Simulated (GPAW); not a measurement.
**GaAs (F-43m): changed settings of a GW run in GPAW**

What do changed inputs do to GW on GaAs (F-43m)?

Method: PBE and many-body steps on it, plane waves, in GPAW 26.7.0.

### 1. The starting structure

It takes space group F-43m (No. 216, cubic). Conventional cell: a = 5.654 Å, b = 5.654 Å, c = 5.654 Å, α = 90.00°, β = 90.00°, γ = 90.00°. Nearest to Ga lie 4 As at 2.45 Å. Nearest to As lie 4 Ga at 2.45 Å. Farther neighbours are not listed.

Coordinates:

```xyz
2
Lattice="0.0000 2.8269 2.8269 2.8269 0.0000 2.8269 2.8269 2.8269 0.0000" Properties=species:S:1:pos:R:3 pbc="T T T"
Ga    0.0000    0.0000    0.0000
As    1.4134    1.4134    1.4134
```

The cell and positions come from the Crystallography Open Database and are kept as given unless a step says otherwise.

### 2. Base

This step: GPAW 26.7.0; G0W0 on PBE, plane waves, PAW.

G0W0 replaces the xc potential by the self-energy, built once from these orbitals. Only a window of levels is corrected, while the sums run over the empty bands that the input names.

Contents of run.py:

```python
import json
import numpy as np
from gpaw.mpi import world
from gpaw.response.g0w0 import G0W0

gw = G0W0('full.gpw',
    filename='gw',
    kpts=[0],
    bands=(2, 6),
    ecut=105,
    nbands=110,
    integrate_gamma='WS',
    ppa=True)
gw.calculate()
res = {mode: {k: v for k, v in r.items() if k != 'sigma_eskwn'}
       for mode, r in gw.all_results.items()}

if world.rank == 0:
    with open('result.json', 'w') as f:
        json.dump(res, f, default=lambda x: x.tolist())
```

Started as:

```
> mpirun -n 4 gpaw python run.py
```

Numbers of over 12 decimals in the logs are rounded to 6 here.

The program printed:

```text
Using integrator: PointIntegrator
FrequencyGridDescriptor(from 0.000+0.000j to 0.000+27.211j eV, 2 points)
Nonperiodic BCs:  [False False False]
Using integrator: PointIntegrator
FrequencyGridDescriptor(from 0.000+0.000j to 0.000+27.211j eV, 2 points)
Nonperiodic BCs:  [False False False]
  ___  _ _ _
 |   || | | |
 | | || | | |
 |__ ||_____|
 |___|

BZ k-points: Symmetries present (total): 24

  [... matrices ...]
216 k-points: 6 x 6 x 6 Monkhorst-Pack grid + [1/12,1/12,1/12]
16 k-points in the irreducible part of the Brillouin zone
       k-points in crystal coordinates                weights
   0:     0.00000000    0.00000000    0.00000000          1/216
   1:     0.16666667    0.16666667    0.00000000          6/216
   2:     0.16666667    0.16666667    0.16666667          8/216
   3:     0.33333333    0.16666667    0.16666667         12/216
   4:     0.33333333    0.33333333   -0.33333333         12/216
   5:     0.33333333    0.33333333    0.00000000          6/216
   6:     0.33333333    0.33333333    0.16666667         24/216
   7:     0.33333333    0.33333333    0.33333333          8/216
   8:     0.50000000    0.33333333   -0.33333333         24/216
   9:     0.50000000    0.33333333   -0.16666667         12/216
          ...
  15:     0.50000000    0.50000000    0.50000000          4/216

Distributing spins, k-points and bands (1 x 1 x 4) over 4 processes
Number of blocks: 1

Quasi particle states:
k-points (IBZ indices): [0]
Band range: (2, 6)
  [... matrices ...]
Computational parameters:
Plane wave cut-off: 105 eV
Number of bands: 110
Coulomb cutoff: None
Broadening: 0.1 eV

fxc modes: GW
Kernel: RPA
Using Godby-Needs plasmon-pole approximation:
  Fitting energy: i*E0, E0 = 1.000 Hartree
Summing all q:

Calculating screened Coulomb potential
No Coulomb truncation
FrequencyGridDescriptor(from 0.000+0.000j to 0.000+27.211j eV, 2 points)
Removing empty qpoint cache files...

Calculating chi0 body with:
    Ground state adapter containing:
    Number of spins: 1
    Number of kpoints: 216
    Number of irreducible kpoints: 16
    Number of completely occupied states: 4
    Number of partially occupied states: 4
    Occupied states memory: 0.48828125 M / cpu

    Linear response parametrization:
    q_c: [1.3877787807814457e-17, 1.3877787807814457e-17, 1.3877787807814457e-17]
    Number of frequency points: 2
    Planewave cutoff: 105.0
    Number of bands: 110
    Number of planewaves: 113
    Broadening (eta): 1e-06
    comm.size: 4
    kncomm.size: 4
    blockcomm.size: 1

    Memory estimate of potentially large arrays:
        chi0_wGG: 0.389679 M / cpu
Integrating chi0 body.

Symmetries of q_c:
    Direct symmetries (Uq -> q): 24
    Indirect symmetries (TUq -> q): 24
In total 48 allowed symmetries.

  [... matrices ...]
16 groups of equivalent kpoints. 92.592593% reduction.

Integral kind: response function
Integrating chi0 head and wings.

Symmetries of q_c:
    Direct symmetries (Uq -> q): 24
    Indirect symmetries (TUq -> q): 24
In total 48 allowed symmetries.

  [... matrices ...]
16 groups of equivalent kpoints. 92.592593% reduction.

Integral kind: response function wings

Calculating chi0 body with:
    Ground state adapter containing:
    Number of spins: 1
    Number of kpoints: 216
    Number of irreducible kpoints: 16
    Number of completely occupied states: 4
    Number of partially occupied states: 4
[... the further q-points ...]

Results:
f:      Occupation numbers
eps:     KS-eigenvalues [eV]
vxc:     KS vxc [eV]
exx:     Exact exchange [eV]
sigma:   Self-energies [eV]
dsigma:  Self-energy derivatives
Z:       Renormalization factors
qp:      QP-energies [eV]

k-point 0 (0): (0.000, 0.000, 0.000)                GW
band       f     eps     vxc     exx   sigma  dsigma       Z      qp
                                                                   GW
   2   1.000   4.921 -14.823 -16.231   0.916  -0.276   0.784   4.535
   3   1.000   4.921 -14.823 -16.231   0.916  -0.276   0.784   4.535
   4   0.000   5.508 -15.968 -12.075  -2.981  -0.260   0.793   6.231
   5   0.000   8.695 -12.103  -7.793  -3.976  -0.269   0.788   8.958
```

Run time: 35 s. Hardware: 4 MPI ranks of Arm Neoverse V2, shared host; peak memory 1 GiB; 2.3 min of CPU time.

This step gave:

- G0W0 gap on the points computed: 1.696 eV
- least direct G0W0 gap on the computed points: 1.696 eV
- Z at the valence top: 0.7839
- Z at the conduction bottom: 0.7933
- starting gap on the mesh: 0.5868 eV
- k of the valence top: 0, 0, 0
- k of the conduction bottom: 0, 0, 0

The gap on the mesh goes from 0.59 eV to 1.70 eV, a correction of +1.11 eV.

### 3. Unknown kernel

This step: G0W0 with a vertex from the B3LYP kernel on PBE, plane waves, PAW.

Edit run.py of step 2 so:

```diff
@@ -9,6 +9,7 @@
     bands=(2, 6),
-    ecut=105,
-    nbands=110,
+    ecut=140,
+    nbands=169,
     integrate_gamma='WS',
-    ppa=True)
+    ppa=True,
+    xc='B3LYP')
 gw.calculate()
```

Started as:

```
> mpirun -n 4 gpaw python run.py
```

The program printed:

```text
Using integrator: PointIntegrator
FrequencyGridDescriptor(from 0.000+0.000j to 0.000+27.211j eV, 2 points)
Nonperiodic BCs:  [False False False]
Using integrator: PointIntegrator
FrequencyGridDescriptor(from 0.000+0.000j to 0.000+27.211j eV, 2 points)
Nonperiodic BCs:  [False False False]

--- the script ended with ---
AttributeError: 'XCFlags' object has no attribute 'xc'
```

Elapsed: 12 s, on 4 MPI ranks; peak memory 0.55 GiB.

The run stopped with an error after 12 s.

The program's words: AttributeError: 'XCFlags' object has no attribute 'xc'

The fault put into this input: unknown kernel.

### 4. Side by side

Times are wall times on 4 MPI ranks of Arm Neoverse V2, shared host, good to a factor of about two.

```
 run   mesh  bands  screening cutoff (eV)  DFT gap (eV)  gap on the mesh (eV)  direct (eV)  time
base  6×6×6    110                    105         0.587                 1.696        1.696  35 s
```

### 5. What came out

| Property | Result |
| --- | --- |
| base | 1.696 eV |
| known limits | not at the basis limit; no spin-orbit coupling; coarse k mesh |

Bands and cutoff are finite, so the gap is not at the basis limit. The miss can reach some tenths of an eV and take either sign; the mesh is an error of its own. These stock PAW sets were not made for GW; the filled d or f shell of As and Ga lies in the frozen core, which bears on start and correction. In the G0W0 run levels were corrected at 1 k point alone, so a gap called «on the mesh» is the least over those, and an edge elsewhere would be missed. The 6×6×6 mesh is coarse for this cell, which bears on the long-range parts of exchange and screening. The many-body steps are scalar-relativistic: spin-orbit coupling is not in them.

[Paths, hosts, dates, memory and timing lines, banners, echoed tables and standing remarks are left out of the program output.]

[Logs are printed without paths, hosts, clocks, repeated set-up lines and the standing remarks that a program may print on its own settings, such as how far it seeks lower states.]

[Runs of the session that timed out or met a known fault of the program may be left out.]

[Hosts, paths, dates, database ids (printed as entryN), source tags and the programs' standing remarks are cut or masked in the printed files.]
